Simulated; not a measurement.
# Pulling apart: apex to apex contact, between Ag (111) faces with pyramids, part 5 of 6

When does the contact break, and what does it conduct before?

The experiment to be reproduced. At 4.2 K the conductance histogram of silver contacts is dominated by one sharp peak at 1 G0 (Thijssen et al., Phys. Rev. Lett. (2006), arXiv:cond-mat/0509376).

DFT PBE, plane waves, PAW; relaxation of a junction, electrodes held but for their tips (the session's first sound run).

So far, conductance of the junction (G₀): step 3 (transmission between the leads, displacement -1 Å) 1.02; step 5 (displacement -0.7 Å) 1.01; step 7 (displacement -0.4 Å) 0.989; step 9 (displacement -0.1 Å) 0.970.

**11. The open system, displacement 0.3 Å**

This step: DFT PBE, plane waves, PAW; transmission of a junction between electrodes.

The transmission is computed for this geometry in the same way.

File input.yaml:

```yaml
crystal:
  lattice:
    - [8.8034794258, 0.0, 0.0]
    - [4.4017397129, 7.6240368244, 0.0]
    - [0.0, 0.0, 24.1696358756]
  atoms:
    - { symbol: Ag, position: [0.722222222, 0.722222222, -2.0e-10] }
    - { symbol: Ag, position: [0.722222222, 0.055555556, -2.0e-10] }
    - { symbol: Ag, position: [0.722222222, 0.388888889, -2.0e-10] }
    - { symbol: Ag, position: [0.055555556, 0.722222222, -2.0e-10] }
    - { symbol: Ag, position: [0.0555555557, 0.0555555557, -2.0e-10] }
    - { symbol: Ag, position: [0.0555555557, 0.3888888887, -2.0e-10] }
    - { symbol: Ag, position: [0.388888889, 0.722222222, -2.0e-10] }
    - { symbol: Ag, position: [0.3888888887, 0.0555555557, -2.0e-10] }
    - { symbol: Ag, position: [0.388888889, 0.388888889, -2.0e-10] }
    - { symbol: Ag, position: [0.8333333333, 0.8333333333, 0.0991327973] }
    - { symbol: Ag, position: [0.833333333, 0.166666667, 0.0991327973] }
    - { symbol: Ag, position: [0.833333333, 0.5, 0.0991327973] }
    - { symbol: Ag, position: [0.166666667, 0.833333333, 0.0991327973] }
    - { symbol: Ag, position: [0.1666666667, 0.1666666667, 0.0991327973] }
    - { symbol: Ag, position: [0.166666667, 0.5, 0.0991327973] }
    - { symbol: Ag, position: [0.5, 0.833333333, 0.0991327973] }
    - { symbol: Ag, position: [0.5, 0.166666667, 0.0991327973] }
    - { symbol: Ag, position: [0.5, 0.5, 0.0991327973] }
    - { symbol: Ag, position: [0.9444444443, 0.9444444443, 0.1982655948] }
    - { symbol: Ag, position: [0.944444444, 0.277777778, 0.1982655948] }
    - { symbol: Ag, position: [0.9444444443, 0.6111111113, 0.1982655948] }
    - { symbol: Ag, position: [0.277777778, 0.944444444, 0.1982655948] }
    - { symbol: Ag, position: [0.277777778, 0.277777778, 0.1982655948] }
    - { symbol: Ag, position: [0.277777778, 0.611111111, 0.1982655948] }
    - { symbol: Ag, position: [0.6111111113, 0.9444444443, 0.1982655948] }
    - { symbol: Ag, position: [0.611111111, 0.277777778, 0.1982655948] }
    - { symbol: Ag, position: [0.611111111, 0.611111111, 0.1982655948] }
    - { symbol: Ag, position: [0.3920770075, 0.3920770075, 0.2934254962] }
    - { symbol: Ag, position: [0.715845985, 0.3920770075, 0.2934254962] }
    - { symbol: Ag, position: [0.3920770075, 0.715845985, 0.2934254962] }
    - { symbol: Ag, position: [0.5, 0.5, 0.3916003716] }
    - { symbol: Ag, position: [0.5, 0.5, 0.509266831] }
    - { symbol: Ag, position: [0.6079229925, 0.6079229925, 0.6074417064] }
    - { symbol: Ag, position: [0.284154015, 0.6079229925, 0.6074417064] }
    - { symbol: Ag, position: [0.6079229925, 0.284154015, 0.6074417064] }
    - { symbol: Ag, position: [0.388888889, 0.388888889, 0.7026016078] }
    - { symbol: Ag, position: [0.388888889, 0.722222222, 0.7026016078] }
    - { symbol: Ag, position: [0.3888888887, 0.0555555557, 0.7026016078] }
    - { symbol: Ag, position: [0.722222222, 0.388888889, 0.7026016078] }
    - { symbol: Ag, position: [0.722222222, 0.722222222, 0.7026016078] }
    - { symbol: Ag, position: [0.722222222, 0.055555556, 0.7026016078] }
    - { symbol: Ag, position: [0.0555555557, 0.3888888887, 0.7026016078] }
    - { symbol: Ag, position: [0.055555556, 0.722222222, 0.7026016078] }
    - { symbol: Ag, position: [0.0555555557, 0.0555555557, 0.7026016078] }
    - { symbol: Ag, position: [0.5, 0.5, 0.8017344053] }
    - { symbol: Ag, position: [0.5, 0.833333333, 0.8017344053] }
    - { symbol: Ag, position: [0.5, 0.166666667, 0.8017344053] }
    - { symbol: Ag, position: [0.833333333, 0.5, 0.8017344053] }
    - { symbol: Ag, position: [0.8333333333, 0.8333333333, 0.8017344053] }
    - { symbol: Ag, position: [0.833333333, 0.166666667, 0.8017344053] }
    - { symbol: Ag, position: [0.166666667, 0.5, 0.8017344053] }
    - { symbol: Ag, position: [0.166666667, 0.833333333, 0.8017344053] }
    - { symbol: Ag, position: [0.1666666667, 0.1666666667, 0.8017344053] }
    - { symbol: Ag, position: [0.611111111, 0.611111111, 0.9008672028] }
    - { symbol: Ag, position: [0.6111111113, 0.9444444443, 0.9008672028] }
    - { symbol: Ag, position: [0.611111111, 0.277777778, 0.9008672028] }
    - { symbol: Ag, position: [0.9444444443, 0.6111111113, 0.9008672028] }
    - { symbol: Ag, position: [0.9444444443, 0.9444444443, 0.9008672028] }
    - { symbol: Ag, position: [0.944444444, 0.277777778, 0.9008672028] }
    - { symbol: Ag, position: [0.277777778, 0.611111111, 0.9008672028] }
    - { symbol: Ag, position: [0.277777778, 0.944444444, 0.9008672028] }
    - { symbol: Ag, position: [0.277777778, 0.277777778, 0.9008672028] }
kpoints:
  mp_grid: { grid: [4, 4, 1] }
scf:
  occupations: { method: fermi_dirac, width: 0.1 }
hamiltonian:
  xc: pbe
output:
  transmission:
    leads: [[53, 0]]
    e_range: [-0.28, 0.28]
    de: 0.035
    kmesh: [4, 4]
  write_potential: true
  write_density: true
  volumetric_format: npy
```

Run with:

```bash
> dft run input.yaml --threads 8 --pin off --max-ram 20480MiB --backend cpu --events-out ev --progress --plain --runs-dir out
```

Numbers of over 12 decimals in the logs are rounded to 6 here.

What it wrote:

```text
[...]
Crystal: 62 atoms, lattice volume = 1622.219 Å³
Basis set: ecut = 420 eV, 31659 PW (Γ)
Bands: 707, of which v1, the nominal top of the filled ones, is band 589 counted from 1 (588 counted from 0)
Symmetry: 12 space group operations
[...]
k-points: 4 of 16
[...]
--- Transmission ---
  basis      : 583 plane waves across, 30 finite elements along
  points     : 4, standing for a mesh of 4 x 4
[...]
filled         : 9.4 meV over the level at which it is neutral
    channels       : 7.687500e0 a spin
[...]
junction   : crystal 0 to crystal 0, -0.50 to 21.27 Å
    transmission   : 9.478737e-1 a spin
[...]
resistance     : 7.9755e-3 Ω µm² beyond half of each lead's own
[key lines of the parts left out:]
SCF converged after 8 iterations
Free energy (F): -470604.777236 eV
Fermi energy:    9.780619 eV
```

The job ended after 14 min (8 threads of AMD EPYC 7R43, shared host; peak memory 15 GiB).

The conductance is 0.952 G₀. The conductance is 0.98 times that of the last run that gave one. The lead's Hamiltonian steps by 24.2 meV, which the program lets pass, though it counts in the error estimate. The largest term of the program's error estimate is 27 %, from the k-mesh.

**12. Relaxation of the scattering region, displacement 0.7 Å**

This step: DFT PBE, plane waves, PAW; relaxation of a junction, electrodes held but for their tips.

The electrodes are moved to a displacement of 0.7 Å, starting from the last relaxed geometry, with the added length put in thirds behind each tip atom and into one gap between the tips; the free atoms then relax.

The cell differs from the one that the last finished run ended in (c 24.170 → 24.570 Å).

File input.yaml:

```yaml
crystal:
  lattice:
    - [8.8034794258, 0.0, 0.0]
    - [4.4017397129, 7.6240368244, 0.0]
    - [0.0, 0.0, 24.5696358756]
  atoms:
    - { symbol: Ag, position: [0.722222222, 0.722222222, 0.0] }
    - { symbol: Ag, position: [0.722222222, 0.055555556, 0.0] }
    - { symbol: Ag, position: [0.722222222, 0.388888889, 0.0] }
    - { symbol: Ag, position: [0.055555556, 0.722222222, 0.0] }
    - { symbol: Ag, position: [0.055555556, 0.055555556, 0.0] }
    - { symbol: Ag, position: [0.055555556, 0.388888889, 0.0] }
    - { symbol: Ag, position: [0.388888889, 0.722222222, 0.0] }
    - { symbol: Ag, position: [0.388888889, 0.055555556, 0.0] }
    - { symbol: Ag, position: [0.388888889, 0.388888889, 0.0] }
    - { symbol: Ag, position: [0.833333333, 0.833333333, 0.09751889] }
    - { symbol: Ag, position: [0.833333333, 0.166666667, 0.09751889] }
    - { symbol: Ag, position: [0.833333333, 0.5, 0.09751889] }
    - { symbol: Ag, position: [0.166666667, 0.833333333, 0.09751889] }
    - { symbol: Ag, position: [0.166666667, 0.166666667, 0.09751889] }
    - { symbol: Ag, position: [0.166666667, 0.5, 0.09751889] }
    - { symbol: Ag, position: [0.5, 0.833333333, 0.09751889] }
    - { symbol: Ag, position: [0.5, 0.166666667, 0.09751889] }
    - { symbol: Ag, position: [0.5, 0.5, 0.09751889] }
    - { symbol: Ag, position: [0.944444444, 0.944444444, 0.19503778] }
    - { symbol: Ag, position: [0.944444444, 0.277777778, 0.19503778] }
    - { symbol: Ag, position: [0.944444444, 0.611111111, 0.19503778] }
    - { symbol: Ag, position: [0.277777778, 0.944444444, 0.19503778] }
    - { symbol: Ag, position: [0.277777778, 0.277777778, 0.19503778] }
    - { symbol: Ag, position: [0.277777778, 0.611111111, 0.19503778] }
    - { symbol: Ag, position: [0.611111111, 0.944444444, 0.19503778] }
    - { symbol: Ag, position: [0.611111111, 0.277777778, 0.19503778] }
    - { symbol: Ag, position: [0.611111111, 0.611111111, 0.19503778] }
    - { symbol: Ag, position: [0.392077007, 0.392077007, 0.288648454] }
    - { symbol: Ag, position: [0.715845985, 0.392077007, 0.288648454] }
    - { symbol: Ag, position: [0.392077007, 0.715845985, 0.288648454] }
    - { symbol: Ag, position: [0.5, 0.5, 0.390651769] }
    - { symbol: Ag, position: [0.5, 0.5, 0.511829341] }
    - { symbol: Ag, position: [0.607922993, 0.607922993, 0.613832656] }
    - { symbol: Ag, position: [0.284154015, 0.607922993, 0.613832656] }
    - { symbol: Ag, position: [0.607922993, 0.284154015, 0.613832656] }
    - { symbol: Ag, position: [0.388888889, 0.388888889, 0.70744333] }
    - { symbol: Ag, position: [0.388888889, 0.722222222, 0.70744333] }
    - { symbol: Ag, position: [0.388888889, 0.055555556, 0.70744333] }
    - { symbol: Ag, position: [0.722222222, 0.388888889, 0.70744333] }
    - { symbol: Ag, position: [0.722222222, 0.722222222, 0.70744333] }
    - { symbol: Ag, position: [0.722222222, 0.055555556, 0.70744333] }
    - { symbol: Ag, position: [0.055555556, 0.388888889, 0.70744333] }
    - { symbol: Ag, position: [0.055555556, 0.722222222, 0.70744333] }
    - { symbol: Ag, position: [0.055555556, 0.055555556, 0.70744333] }
    - { symbol: Ag, position: [0.5, 0.5, 0.80496222] }
    - { symbol: Ag, position: [0.5, 0.833333333, 0.80496222] }
    - { symbol: Ag, position: [0.5, 0.166666667, 0.80496222] }
    - { symbol: Ag, position: [0.833333333, 0.5, 0.80496222] }
    - { symbol: Ag, position: [0.833333333, 0.833333333, 0.80496222] }
    - { symbol: Ag, position: [0.833333333, 0.166666667, 0.80496222] }
    - { symbol: Ag, position: [0.166666667, 0.5, 0.80496222] }
    - { symbol: Ag, position: [0.166666667, 0.833333333, 0.80496222] }
    - { symbol: Ag, position: [0.166666667, 0.166666667, 0.80496222] }
    - { symbol: Ag, position: [0.611111111, 0.611111111, 0.90248111] }
    - { symbol: Ag, position: [0.611111111, 0.944444444, 0.90248111] }
    - { symbol: Ag, position: [0.611111111, 0.277777778, 0.90248111] }
    - { symbol: Ag, position: [0.944444444, 0.611111111, 0.90248111] }
    - { symbol: Ag, position: [0.944444444, 0.944444444, 0.90248111] }
    - { symbol: Ag, position: [0.944444444, 0.277777778, 0.90248111] }
    - { symbol: Ag, position: [0.277777778, 0.611111111, 0.90248111] }
    - { symbol: Ag, position: [0.277777778, 0.944444444, 0.90248111] }
    - { symbol: Ag, position: [0.277777778, 0.277777778, 0.90248111] }
kpoints:
  mp_grid: { grid: [2, 2, 1] }
scf:
  occupations: { method: fermi_dirac, width: 0.1 }
hamiltonian:
  xc: pbe
relax:
  constraints:
    - { sites: [0, 1, 2, 3, 4, 5, 6, 7, 8, 9, 10, 11, 12, 13, 14, 15, 16, 17, 18, 19, 20, 21, 22, 23, 24, 25, 26, 35, 36, 37, 38, 39, 40, 41, 42, 43, 44, 45, 46, 47, 48, 49, 50, 51, 52, 53, 54, 55, 56, 57, 58, 59, 60, 61] }
  f_tol: 0.06
  max_steps: 35
basis:
  ecutwfc: "350 eV"
```

What it wrote:

```text
[...]
Crystal: 62 atoms, lattice volume = 1649.066 Å³
Basis set: ecut = 350 eV, 24537 PW (Γ), exchange–correlation on 108×108×300 points (8 copies of the dense FFT grid, shifted against one another)
Bands: 707, of which v1, the nominal top of the filled ones, is band 589 counted from 1 (588 counted from 0)
Symmetry: 12 space group operations
[...]
k-points: 2 of 4
[...]
- { symbol: Ag, position: [0.055556, 0.055556, 0.0] }
    - { symbol: Ag, position: [0.055556, 0.388889, 0.0] }
    - { symbol: Ag, position: [0.388888889, 0.722222222, 0.0] }
    - { symbol: Ag, position: [0.388889, 0.055556, 0.0] }
[...]
- { symbol: Ag, position: [0.944444, 0.277777778, 0.902481] }
    - { symbol: Ag, position: [0.277778, 0.611111111, 0.902481] }
    - { symbol: Ag, position: [0.277777778, 0.944444444, 0.902481] }
    - { symbol: Ag, position: [0.277778, 0.277777778, 0.902481] }
[key lines of the parts left out:]
SCF converged after 7 iterations
Free energy (F): -470602.639737 eV
Fermi energy:    9.570363 eV
```

Elapsed: 69 s, on 8 threads; peak memory 6.2 GiB; 8.2 min of CPU time.

The largest force component on a free atom ends at 0.047 eV/Å, under the limit of 0.06. 

**13. Side by side**

Times are for 8 threads of AMD EPYC 7R43, shared host. The series side by side:

| no. | displacement (Å) | energy at zero smearing less the lowest (eV) | time | memory (GiB) |
| --- | --- | --- | --- | --- |
| 1 | -1 | 0.3225 | 1.7 min | 5.8 |
| 2 | -0.7 | 0.09970 | 63 s | 5.9 |
| 3 | -0.4 | 0 | 60 s | 6.0 |
| 4 | -0.1 | 0.008141 | 39 s | 6.1 |
| 5 | 0.3 | 0.1354 | 39 s | 6.2 |
| 6 | 0.7 | 0.3765 | 69 s | 6.2 |

(Part 5 of 6 ends here.)

[Logs are printed without paths, hosts, clocks, repeated set-up lines and the standing remarks that a program may print on its own settings, such as how far it seeks lower states.]

[Hosts, paths, dates, database ids (printed as entryN), source tags and the programs' standing remarks are cut or masked in the printed files.]
